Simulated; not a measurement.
## Charge state −1 of V_O in ZnO (P6_3mc)

Aim: the structure, spin and electronic states of V_O in ZnO (P6_3mc) with charge −1. The model is a cell of 32 host atoms with 1 O taken out.

Calculated with an electronic-structure code; plane-wave PAW DFT, r2SCAN; relaxation and single points of a defect supercell at fixed charge in a uniform background.

## 1. Starting point

The cell holds 31 atoms: 16 Zn and 15 O. Cell: a = 6.470 Å, b = 6.470 Å, c = 10.424 Å, α = 90.0°, β = 90.0°, γ = 120.0°. It derives from ZnO (space group P6_3mc). Nearest the centre at fractional (0.333, 0.667, 0.440): Zn6 at 1.97 Å, Zn29 at 1.97 Å, Zn13 at 1.97 Å, Zn9 at 1.98 Å, O4 at 3.21 Å, O27 at 3.21 Å, O11 at 3.21 Å, O8 at 3.21 Å. The cell carries charge −1.

Known beforehand: the electronic dielectric constant, (5.30, 5.30, 5.34), and the static one, (10.07, 10.07, 10.93), from a response run on this crystal (DFPT, PBEsol) at that run's own cell.

The cell's shortest repeat is 6.5 Å.

Spin is on, and the cell's moment is fixed at 1 μB.

## 2. Geometry, r2SCAN

Random displacements of about 0.05 Å break the site symmetry at the start, so that the relaxation can reach a distorted minimum if there is one. Forces are taken at one point at (¼, ¼, ¼). The cell holds 1 electron more than the neutral one, with a uniform background that keeps it neutral on the whole. The electron count is odd, so at least one spin is unpaired; this run locks the moment at 1 μB.

File qm1_M1.relax/input.yaml:

```yaml
crystal:
  lattice:
    - [6.46979099, 0.0, 0.0]
    - [-3.23489549, 5.60300335, 0.0]
    - [0.0, 0.0, 10.424417]
  atoms:
    - { symbol: Zn, position: [0.33333333, 0.16666667, 0.25020876] }
    - { symbol: Zn, position: [0.16666667, 0.33333333, 0.00020876] }
    - { symbol: O, position: [0.33333333, 0.16666667, 0.43994624] }
    - { symbol: O, position: [0.16666667, 0.33333333, 0.18994624] }
    - { symbol: Zn, position: [0.33333333, 0.16666667, 0.75020876] }
    - { symbol: Zn, position: [0.16666667, 0.33333333, 0.50020876] }
    - { symbol: O, position: [0.33333333, 0.16666667, 0.93994624] }
    - { symbol: O, position: [0.16666667, 0.33333333, 0.68994624] }
    - { symbol: Zn, position: [0.33333333, 0.66666667, 0.25020876] }
    - { symbol: Zn, position: [0.16666667, 0.83333333, 0.00020876] }
    - { symbol: O, position: [0.16666667, 0.83333333, 0.18994624] }
    - { symbol: Zn, position: [0.33333333, 0.66666667, 0.75020876] }
    - { symbol: Zn, position: [0.16666667, 0.83333333, 0.50020876] }
    - { symbol: O, position: [0.33333333, 0.66666667, 0.93994624] }
    - { symbol: O, position: [0.16666667, 0.83333333, 0.68994624] }
    - { symbol: Zn, position: [0.83333333, 0.16666667, 0.25020876] }
    - { symbol: Zn, position: [0.66666667, 0.33333333, 0.00020876] }
    - { symbol: O, position: [0.83333333, 0.16666667, 0.43994624] }
    - { symbol: O, position: [0.66666667, 0.33333333, 0.18994624] }
    - { symbol: Zn, position: [0.83333333, 0.16666667, 0.75020876] }
    - { symbol: Zn, position: [0.66666667, 0.33333333, 0.50020876] }
    - { symbol: O, position: [0.83333333, 0.16666667, 0.93994624] }
    - { symbol: O, position: [0.66666667, 0.33333333, 0.68994624] }
    - { symbol: Zn, position: [0.83333333, 0.66666667, 0.25020876] }
    - { symbol: Zn, position: [0.66666667, 0.83333333, 0.00020876] }
    - { symbol: O, position: [0.83333333, 0.66666667, 0.43994624] }
    - { symbol: O, position: [0.66666667, 0.83333333, 0.18994624] }
    - { symbol: Zn, position: [0.83333333, 0.66666667, 0.75020876] }
    - { symbol: Zn, position: [0.66666667, 0.83333333, 0.50020876] }
    - { symbol: O, position: [0.83333333, 0.66666667, 0.93994624] }
    - { symbol: O, position: [0.66666667, 0.83333333, 0.68994624] }
  host:
    repeats: [2, 2, 2]
    atoms:
      - { symbol: Zn, position: [0.66666667, 0.33333333, 0.50041752] }
      - { symbol: Zn, position: [0.33333333, 0.66666667, 0.00041752] }
      - { symbol: O, position: [0.66666667, 0.33333333, 0.87989248] }
      - { symbol: O, position: [0.33333333, 0.66666667, 0.37989248] }
total_charge: -1
basis:
  ecutwfc: 500
  xc_grid: 2
hamiltonian:
  xc: r2scan
  pseudopotentials: { kind: paw, paw: { folder: soft_1 } }
kpoints:
  mp_grid: { grid: [1, 1, 1], shift: [0.25, 0.25, 0.25] }
magnetization:
  spin_polarized: true
  initial_magnetization: 1
  spin_locking: { lock_magnetization: hard }
scf:
  occupations: { method: fixed }
  max_iter: 60
output:
  forces: true
  charged_corrections:
    epsilon: [5.3, 5.3, 5.34]
    static_epsilon: [10.07, 10.07, 10.93]
    defect_position: [0.333333, 0.666667, 0.439946]
relax:
  f_tol: 0.02
  max_steps: 80
  random_displacement: { amplitude: 0.05, seed: 7495 }
checkpoint:
  write: "../qm1_M1.relax.run"
  compress: false
  write_wavefunctions: true
  write_every: 100000
```

Launch:

```console
$ dft run input.yaml --threads 4 --pin off --max-ram 7536MiB --backend cpu --events-out ev --progress --plain --runs-dir out
```

Numbers of over 12 decimals in the logs are rounded to 6 here.

The log of the run:

```text
[... repeated set-up lines and file paths are left out, and long positions are rounded to six places ...]
Warning: This run holds its total moment fixed (magnetization.spin_locking.lock_magnetization: hard) and mixes its density by anderson or broyden (scf.mixing.algorithm, typed or taken by auto). [...]
Engine: dft, aarch64-unknown-linux-gnu
Pseudopotentials: kind: paw
Pseudopotential: Zn, paw, valence charge 12, recommended cutoff 500 eV (meta_gga), soft_1/Zn.paw
Pseudopotential: O, paw, valence charge 6, recommended cutoff 500 eV (meta_gga), soft_1/O.paw
Functional definition: r2SCAN
  parameter k0 = 0.174
  parameter k1 = 0.065
  parameter a1 = 4.9479
  exchange = r2scan_x(k0 = k0, k1 = k1, a1 = a1)
  correlation = r2scan_c
Crystal: 31 atoms, lattice volume = 377.888 Å³
Basis set: ecut = 500 eV, 9573 PW (Γ), exchange–correlation on 96×96×160 points (8 copies of the dense FFT grid, shifted against one another)
Bands: 173, of which v1, the nominal top of the filled ones, is band 142 counted from 1 (141 counted from 0)
Symmetry: 1 space group operations
k-points: 1
Non-local potential: Zn, projectors of the file, l = 0: 2, l = 1: 2, l = 2: 3, l = 3: 1
Non-local potential: O, projectors of the file, l = 0: 2, l = 1: 2, l = 2: 1
PAW form: soft (Blöchl's): semilocal exchange-correlation on the pseudo side does not see the compensation charge
PAW frozen core: Zn, regenerated for the run's functional (the file was generated under x = pbe(κ = 0.804, μ = 0.219515), c = pbe(β = 0.066725))
PAW frozen core: O, regenerated for the run's functional (the file was generated under x = pbe(κ = 0.804, μ = 0.219515), c = pbe(β = 0.066725))
PAW one-centre angular grid: Zn, 590 points (default); XC on 160 Gauss nodes
PAW one-centre angular grid: O, 302 points (default); XC on 160 Gauss nodes
Initial density: superposition of atomic densities (chi_scale 0.1, normalization cell, long waves kept (reshape's long-wave potential 0.69 eV rms))
Starting moments: Σ|m| = 1 μB on 31 of 31 sites
Initial wavefunctions: pseudopotential atomic-orbital guess
Functional: x = r2scan, c = r2scan; τ floored in thin density (d = 2e-4 eV/Å³)
SCF iter   1: F=—  HF=-61744.493296 eV  |F-HF|=—  |Δ(HF+E_count)|=         —  Δρ=5.52e-2 (↑5.07e-2 ↓5.52e-2)  dr2=2.73e1  dr2_τ=1.18e-1  dr2_m=5.75e-2  M=1.000 μB ∫|m|=1.024 μB  β_m=1.20  ethr=3.10e-3  ⟨swp⟩=5.0  Hψ=1280  notcnv=0  defer=58
preconditioner: auto → Resta (q_TF=auto, 2.600 Å⁻¹)  ε∞=5.9  [insulator: Δε(μ)=0.536 eV  Ē_g=14.450 eV  n_scr=110 (ndim 8)  ℏωp=32.1 eV  f_vac=0.000  ε∞_Penn≈5.9]
spin=Collinear: Resta preconditioning applied to the charge; magnetization (m = ρ↑ − ρ↓) channel mixes plain (no charge-response kernel on spin).
SCF iter   2: F=—  HF=-61740.014321 eV  |F-HF|=—  |Δ(HF+E_count)|=    4.48e0  Δρ=2.78e-2 (↑2.78e-2 ↓2.74e-2)  dr2=9.83e0  dr2_τ=3.78e-2  dr2_m=2.66e-3  M=1.000 μB ∫|m|=1.095 μB  β_m=1.20  ethr=3.10e-3  ⟨swp⟩=2.0  Hψ=645  notcnv=0  defer=52  κ⁻¹=1.0e0(r=1)
SCF iter   3: F=—  HF=-61739.181359 eV  |F-HF|=—  |Δ(HF+E_count)|=   8.33e-1  Δρ=8.81e-3 (↑8.33e-3 ↓8.81e-3)  dr2=1.91e0  dr2_τ=6.01e-3  dr2_m=4.87e-3  M=1.000 μB ∫|m|=1.113 μB  β_m=1.20  ethr=3.10e-3  ⟨swp⟩=2.5  Hψ=559  notcnv=0  defer=57  κ⁻¹=3.0e-2(r=2)
SCF iter   4: F=—  HF=-61738.964143 eV  |F-HF|=—  |Δ(HF+E_count)|=   2.17e-1  Δρ=3.85e-3 (↑3.85e-3 ↓3.82e-3)  dr2=1.59e-1  dr2_τ=1.41e-3  dr2_m=9.26e-3  M=1.000 μB ∫|m|=1.083 μB  β_m=1.20  ethr=6.74e-4  ⟨swp⟩=2.0  Hψ=586  notcnv=0  defer=58  κ⁻¹=1.2e-2(r=3)
SCF iter   5: F=—  HF=-61739.041097 eV  |F-HF|=—  |Δ(HF+E_count)|=   7.70e-2  Δρ=3.01e-3 (↑3.01e-3 ↓2.91e-3)  dr2=9.47e-2  dr2_τ=5.34e-4  dr2_m=2.85e-4  M=1.000 μB ∫|m|=1.077 μB  β_m=1.20  ethr=5.63e-5  ⟨swp⟩=2.0  Hψ=461  notcnv=0  defer=59  κ⁻¹=1.4e-3(r=4)
SCF iter   6: F=—  HF=-61739.072225 eV  |F-HF|=—  |Δ(HF+E_count)|=   3.11e-2  Δρ=1.63e-3 (↑1.58e-3 ↓1.63e-3)  dr2=3.32e-2  dr2_τ=2.53e-4  dr2_m=4.21e-4  M=1.000 μB ∫|m|=1.075 μB  β_m=1.20  ethr=3.34e-5  ⟨swp⟩=3.5  Hψ=553  notcnv=0  defer=59  κ⁻¹=9.7e-4(r=5)
SCF iter   7: F=—  HF=-61739.077953 eV  |F-HF|=—  |Δ(HF+E_count)|=   5.73e-3  Δρ=6.91e-4 (↑6.81e-4 ↓6.91e-4)  dr2=6.48e-3  dr2_τ=5.73e-5  dr2_m=5.70e-5  M=1.000 μB ∫|m|=1.076 μB  β_m=1.20  ethr=1.17e-5  ⟨swp⟩=4.0  Hψ=584  notcnv=0  defer=59  κ⁻¹=2.5e-4(r=6)
SCF iter   8: F=—  HF=-61739.077468 eV  |F-HF|=—  |Δ(HF+E_count)|=   4.85e-4  Δρ=3.18e-4 (↑3.18e-4 ↓3.18e-4)  dr2=1.04e-3  dr2_τ=8.93e-6  dr2_m=1.35e-5  M=1.000 μB ∫|m|=1.077 μB  β_m=1.20  ethr=2.29e-6  ⟨swp⟩=2.0  Hψ=559  notcnv=0  defer=59  κ⁻¹=5.8e-5(r=7)
SCF iter   9: F=—  HF=-61739.077936 eV  |F-HF|=—  |Δ(HF+E_count)|=   4.68e-4  Δρ=2.50e-4 (↑2.50e-4 ↓2.50e-4)  dr2=3.92e-4  dr2_τ=3.24e-6  dr2_m=2.26e-6  M=1.000 μB ∫|m|=1.076 μB  β_m=1.20  ethr=3.68e-7  ⟨swp⟩=2.0  Hψ=547  notcnv=0  defer=59  κ⁻¹=1.2e-5(r=8)
SCF iter  10: F=—  HF=-61739.078940 eV  |F-HF|=—  |Δ(HF+E_count)|=   1.00e-3  Δρ=1.66e-4 (↑1.66e-4 ↓1.66e-4)  dr2=1.72e-4  dr2_τ=1.13e-6  dr2_m=7.38e-7  M=1.000 μB ∫|m|=1.076 μB  β_m=1.20  ethr=1.39e-7  ⟨swp⟩=2.0  Hψ=548  notcnv=0  defer=59  κ⁻¹=5.9e-6(r=8)
SCF iter  11: F=—  HF=-61739.079249 eV  |F-HF|=—  |Δ(HF+E_count)|=   3.09e-4  Δρ=7.50e-5 (↑7.50e-5 ↓7.32e-5)  dr2=5.73e-5  dr2_τ=3.53e-7  dr2_m=1.97e-7  M=1.000 μB ∫|m|=1.076 μB  β_m=1.20  ethr=6.07e-8  ⟨swp⟩=2.0  Hψ=547  notcnv=0  defer=59  κ⁻¹=8.3e-6(r=8)
SCF iter  12: F=—  HF=-61739.079233 eV  |F-HF|=—  |Δ(HF+E_count)|=   1.63e-5  Δρ=2.81e-5 (↑2.81e-5 ↓2.46e-5)  dr2=7.92e-6  dr2_τ=7.07e-8  dr2_m=2.37e-7  M=1.000 μB ∫|m|=1.076 μB  β_m=1.20  ethr=3.53e-9  ⟨swp⟩=3.0  Hψ=1347  notcnv=0  κ⁻¹=2.4e-5(r=8)
SCF iter  13: F=—  HF=-61739.079241 eV  |F-HF|=—  |Δ(HF+E_count)|=   8.15e-6  Δρ=1.62e-5 (↑1.60e-5 ↓1.62e-5)  dr2=1.63e-6  dr2_τ=1.30e-8  dr2_m=3.29e-8  M=1.000 μB ∫|m|=1.076 μB  β_m=1.20  ethr=2.80e-9  ⟨swp⟩=4.0  Hψ=959  notcnv=0  κ⁻¹=1.5e-5(r=8)
SCF iter  14: F=-61739.079245 eV  HF=-61739.079245 eV  |F-HF|=5.43e-7  |Δ(HF+E_count)|=   3.81e-6  Δρ=9.47e-6 (↑9.47e-6 ↓9.38e-6)  dr2=7.27e-7  dr2_τ=4.49e-9  dr2_m=1.50e-8  M=1.000 μB ∫|m|=1.076 μB  ethr=5.76e-10  ⟨swp⟩=3.0  Hψ=890  notcnv=0
SCF 1 converged in 14 iterations: F = -61739.079245 eV  dr2 = 7.27e-7
  greatest PAW one-centre occupation: 0.988 electrons in one spin orbital (limit 2), on the Zn atom at site 24 (counted from 0), in its partial waves of l = 2
relax step   1: F+E_penalty+E_count = -61739.07924540 eV  Δ(F+E_penalty+E_count) = +0.000e0 eV  max|allowed force component| = 1.651e0 eV/Å  Δτ_max = 0.0000 Å  (14 SCF iters, dr2 threshold 1.00e-5 eV, accepted)
[... the SCF cycles and remarks between the steps are left out from here to the last step ...]
[...]
NSCF: frozen V_eff on 1 k-points
the band table was solved once a step of the walk had ended and its energy, with any forces and stress, was formed, with the checks that follow a solve (1512 applications of the Hamiltonian). They found nothing against the state; [...]
iter 1 solved again at ethr=1.46e-11 eV; its pass at ethr=3.10e-3 eV (dr2=4.13e-8 eV) is discarded
SCF iter   1: F=—  HF=-61740.197336 eV  |F-HF|=—  |Δ(HF+E_count)|=         —  Δρ=2.31e-6 (↑2.27e-6 ↓2.31e-6)  dr2=4.13e-8  dr2_τ=3.96e-10  dr2_m=2.48e-10  M=1.000 μB ∫|m|=1.086 μB  β_m=1.20  ethr=1.46e-11  ⟨swp⟩=1.0  Hψ=960  notcnv=0
SCF iter   2: F=-61740.197336 eV  HF=-61740.197336 eV  |F-HF|=4.46e-8  |Δ(HF+E_count)|=   4.74e-8  Δρ=1.69e-6 (↑1.67e-6 ↓1.69e-6)  dr2=2.40e-8  dr2_τ=2.02e-10  dr2_m=1.96e-11  M=1.000 μB ∫|m|=1.086 μB  ethr=1.46e-11  ⟨swp⟩=3.0  Hψ=678  notcnv=0
SCF 7 converged in 2 iterations: F = -61740.197336 eV  dr2 = 2.40e-8
NSCF: frozen V_eff on 1 k-points
the band table was solved once a step of the walk had ended and its energy, with any forces and stress, was formed, with the checks that follow a solve (1138 applications of the Hamiltonian). They found nothing against the state; [...]
SCF converged after 2 iterations
Stability not checked: this state was not tested for a lower state beside it, because the mixer in use, unlike msr1, does not test its closes by its own steps (another_mixer; see scf.mixing.algorithm and scf.lower_state_search)
Magnetization: 1.0000 μB (142.0000 up, 141.0000 down)
Absolute magnetization: 1.1054 μB (∫|ρ↑−ρ↓|, with the PAW one-centre terms)
Spin contamination: 0.0040 ħ² per cell (⟨S²⟩ above its minimum at these occupations)
Per-site moments (μB) at R_I (Å): [(0.0011444, 0.815920), (0.00306487, 0.810333), (0.047778, 0.817916), [... 28 left out ...]
Free energy (F): -61740.197336 eV
Harris-Foulkes:  -61740.197336 eV  (|F-HF|=4.46e-8)
Internal energy: -61740.197336 eV  (E = F + TS)
E sigma→0 (E₀):  -61740.197336 eV
Fermi energy:    9.400807 (↑ 9.400807, ↓ 6.914212) eV
--- Per-component energies (eV) ---
  E_band       = 322.810509
  E_kinetic    = 4871.604609
  E_local      = -35322.316205  (includes V_loc(G=0)·N_el)
  E_nonlocal   = 14078.487073
  E_hartree    = 13305.450074
  E_xc         = -2177.719593
  E_vxc        = -2346.153509  (∫ρ·V_xc dr)
  E_paw        = -33164.768171  (= ΣΔE_a)
  E_vpaw       = -7707.934569  (= ΣTr[D̂ρ^β])
  E_aug_tail   = 0.005101  (compensation charges beyond the density's cutoff)
  E_vtau       = 138.218493  (kinetic-family band-sum trace: ∫τ·v_τ [+ j·A + Jᵃ·Aᵃ] dr)
  E_ewald      = -23327.539238
  E_core_change = -3.400987  (= ΣΔE_core)
  E_smearing   = -0.000000  (= −TS)
  E_closure    = -0.000000  (closes the sum)
  E_deformation_potential = -13.867747  (in the stress; not in F)
  Σ components = -61740.197336   (vs F -61740.197336, Δ=0.00e0)
--- Forces (eV/Å), atoms counted from 1 ---
  atom   1  Zn    -0.00278462    -0.00336089     0.00506484
  atom   2  Zn     0.00141667    -0.00131554    -0.00172349
  atom   3  O      0.00334850    -0.00221087    -0.00353948
  atom   4  O     -0.00113356    -0.00268539    -0.00101684
  atom   5  Zn     0.00216234     0.00434237    -0.00051582
  atom   6  Zn     0.00329852     0.00839144     0.00264948
  atom   7  O      0.00043592    -0.00103851    -0.00064678
  atom   8  O     -0.00410183     0.00025632     0.00296336
  atom   9  Zn     0.00177107    -0.00425480    -0.00451809
  atom  10  Zn    -0.00235197    -0.00173065    -0.00755971
  atom  11  O      0.00067354     0.00160366     0.00210168
  atom  12  Zn     0.00071300     0.00064114    -0.00707054
  atom  13  Zn     0.00540567     0.00428720     0.00082283
  atom  14  O      0.00145667     0.00149501     0.00530630
  atom  15  O     -0.00273556    -0.00338181     0.00449935
  atom  16  Zn    -0.00206335     0.00414347    -0.00052022
  atom  17  Zn     0.00318650     0.00141152     0.00211278
  atom  18  O     -0.00637545    -0.00362839    -0.00126895
  atom  19  O      0.00371903    -0.00194427    -0.00169590
  atom  20  Zn     0.00322432     0.00167365    -0.00587799
  atom  21  Zn     0.00425137    -0.00069740     0.00785985
  atom  22  O     -0.00202834    -0.00187564     0.00410227
  atom  23  O     -0.00426200    -0.00055619    -0.00293700
  atom  24  Zn     0.00156241     0.00245945     0.00052571
  atom  25  Zn    -0.00497156     0.00329876    -0.00518732
  atom  26  O     -0.00291343     0.00015516    -0.00461593
  atom  27  O     -0.00324661    -0.00206320     0.00377029
  atom  28  Zn     0.00535384     0.00056423    -0.00095822
  atom  29  Zn    -0.00293507    -0.00175318     0.00771899
  atom  30  O      0.00131770    -0.00065439     0.00169783
  atom  31  O     -0.00125716    -0.00083415     0.00179705
  max |Σ_I F_I| component: 3.34e-3 eV/Å
--- Charged-cell corrections in eV (Makov–Payne, q = -1.000 e, ε = [10.070, 10.070, 10.930]) ---
  F (periodic)     = -61740.197336  (uncorrected; the corrections below are reported, never added to it)
  E_corr1          = +0.248548  (monopole, q²α_M/2ε̄L, of the cell on which ε is isotropic)
  F Makov-Payne    = -61739.948789  (F + E_corr1; no measured alignment; for a localised charge, not one spread in a band: unchecked)
  no potential alignment in this run, which stands beside a crystal: run the host's input off dft write-host-input, and read the two finished runs by dft place-levels (neither reads a slab, a wire or a sheet, whose cell leaves a vacuum)
--- Band table (eV) ---
  k-point 0 ↑: bands = ["-12.1576", "-11.9548", "-11.9330", "-11.9261", [... 165 left out ...] "16.4966", "16.6325", "16.7922", "17.1983"]
  k-point 0 ↓: bands = ["-12.1341", "-11.9326", "-11.9064", "-11.8935", [... 165 left out ...] "16.5619", "16.7100", "16.8523", "17.2465"]
--- Relaxed structure (6 steps of the walk, 6 accepted, 0 SCFs on fresh bases) ---
  F+E_penalty+E_count = -61740.19733614 eV   max|allowed force component| = 8.364e-3 eV/Å
  atoms:
    - { symbol: Zn, position: [0.332845, 0.163401, 0.252482] }
    - { symbol: Zn, position: [0.162511, 0.331839, 0.001323] }
    - { symbol: O, position: [0.329343, 0.167345, 0.442734] }
    - { symbol: O, position: [0.166919, 0.331696, 0.189749] }
    - { symbol: Zn, position: [0.330791, 0.162649, 0.743154] }
    - { symbol: Zn, position: [0.177169, 0.367563, 0.486386] }
    - { symbol: O, position: [0.328389, 0.162556, 0.936930] }
    - { symbol: O, position: [0.169826, 0.336416, 0.683252] }
    - { symbol: Zn, position: [0.319388, 0.654037, 0.282990] }
    - { symbol: Zn, position: [0.164612, 0.831692, 0.004070] }
    - { symbol: O, position: [0.166156, 0.826509, 0.194031] }
    - { symbol: Zn, position: [0.336340, 0.665001, 0.749370] }
    - { symbol: Zn, position: [0.190895, 0.818376, 0.491288] }
    - { symbol: O, position: [0.329828, 0.664432, 0.939294] }
    - { symbol: O, position: [0.167927, 0.828915, 0.685765] }
    - { symbol: Zn, position: [0.832367, 0.161074, 0.254629] }
    - { symbol: Zn, position: [0.662698, 0.331570, -0.002321] }
    - { symbol: O, position: [0.833916, 0.164963, 0.443246] }
    - { symbol: O, position: [0.665104, 0.330194, 0.188369] }
    - { symbol: Zn, position: [0.836974, 0.164320, 0.744099] }
    - { symbol: Zn, position: [0.668025, 0.334087, 0.497867] }
    - { symbol: O, position: [0.829698, 0.162199, 0.937884] }
    - { symbol: O, position: [0.667408, 0.333081, 0.691783] }
    - { symbol: Zn, position: [0.829581, 0.662100, 0.254565] }
    - { symbol: Zn, position: [0.660225, 0.830971, 0.005285] }
    - { symbol: O, position: [0.835172, 0.674586, 0.444775] }
    - { symbol: O, position: [0.649614, 0.820845, 0.195630] }
    - { symbol: Zn, position: [0.837034, 0.667258, 0.746974] }
    - { symbol: Zn, position: [0.633047, 0.825750, 0.494407] }
    - { symbol: O, position: [0.831891, 0.667592, 0.940440] }
    - { symbol: O, position: [0.667103, 0.830332, 0.689360] }
```

Elapsed: 96 s, on 4 threads of Arm Neoverse V1, shared host; peak memory 1.4 GiB; 6.1 min of CPU time.

Step by step:

| step | energy less that of the first step (eV) | largest force component (eV/Å) |
| --- | --- | --- |
| 1 | 0.0000 | 1.6515 |
| 2 | -0.6924 | 0.9350 |
| 3 | -1.0943 | 0.1860 |
| 4 | -1.1142 | 0.0584 |
| 5 | -1.1176 | 0.0275 |
| 6 | -1.1181 | 0.0084 |

The atoms that moved most (Å, from the sites as typed, ahead of the random displacement, the mean shift of all atoms taken out):

| atom | dx | dy | dz | length |
| --- | --- | --- | --- | --- |
| Zn9 | -0.044 | -0.060 | 0.339 | 0.347 |
| Zn6 | -0.038 | 0.203 | -0.147 | 0.253 |
| Zn13 | 0.210 | -0.073 | -0.095 | 0.242 |
| Zn29 | -0.188 | -0.032 | -0.063 | 0.201 |
| O27 | -0.065 | -0.059 | 0.057 | 0.105 |
| O8 | 0.015 | 0.028 | -0.072 | 0.079 |
| Zn5 | 0.002 | -0.012 | -0.076 | 0.077 |
| Zn20 | 0.036 | -0.002 | -0.066 | 0.075 |

Final coordinates:

```xyz
31
Lattice="6.4698 0.0000 0.0000 -3.2349 5.6030 0.0000 0.0000 0.0000 10.4244" Properties=species:S:1:pos:R:3 pbc="T T T"
Zn    1.6248    0.9155    2.6320
Zn   -0.0220    1.8593    0.0138
O     1.5894    0.9376    4.6152
O     0.0069    1.8585    1.9780
Zn    1.6140    0.9113    7.7469
Zn   -0.0428    2.0595    5.0703
O     1.5988    0.9108    9.7669
O     0.0105    1.8849    7.1225
Zn   -0.0494    3.6646    2.9500
Zn   -1.6254    4.6600    0.0424
O    -1.5987    4.6309    2.0227
Zn    0.0248    3.7260    7.8117
Zn   -1.4123    4.5854    5.1214
O    -0.0154    3.7228    9.7916
O    -1.5950    4.6444    7.1487
Zn    4.8642    0.9025    2.6544
Zn    3.2149    1.8578   -0.0242
O     4.8616    0.9243    4.6206
O     3.2349    1.8501    1.9636
Zn    4.8835    0.9207    7.7568
Zn    3.2412    1.8719    5.1900
O     4.8433    0.9088    9.7769
O     3.2405    1.8663    7.2114
Zn    3.2254    3.7097    2.6537
Zn    1.5834    4.6559    0.0551
O     3.2212    3.7797    4.6365
O     1.5475    4.5992    2.0393
Zn    3.2569    3.7386    7.7868
Zn    1.4245    4.6267    5.1539
O     3.2226    3.7405    9.8035
O     1.6300    4.6524    7.1862
```

The largest force component ends at 0.0084 eV/Å, within the tolerance of 0.02 eV/Å. The energy fell by 1.12 eV, counted from the randomly displaced start.

Neighbours of the ideal centre at the end:

| atom | distance (Å) |
| --- | --- |
| Zn9 | 1.638 |
| Zn13 | 1.733 |
| Zn6 | 1.745 |
| Zn29 | 1.774 |
| O27 | 3.103 |
| O8 | 3.140 |
| O11 | 3.151 |
| O15 | 3.152 |
| O31 | 3.203 |

(Part 1 of 2 ends here.)

[Logs are printed without paths, hosts, clocks, repeated set-up lines and the standing remarks that a program may print on its own settings, such as how far it seeks lower states.]

[Hosts, paths, dates, database ids (printed as entryN), source tags and the programs' standing remarks are cut or masked in the printed files.]

[A defect's name tells the site on which it was built; relaxed atoms can leave that site.]

[For some hosts the program warned that the k-mesh of the response run may be too coarse for force constants and the static dielectric constant; such warnings are not shown here.]
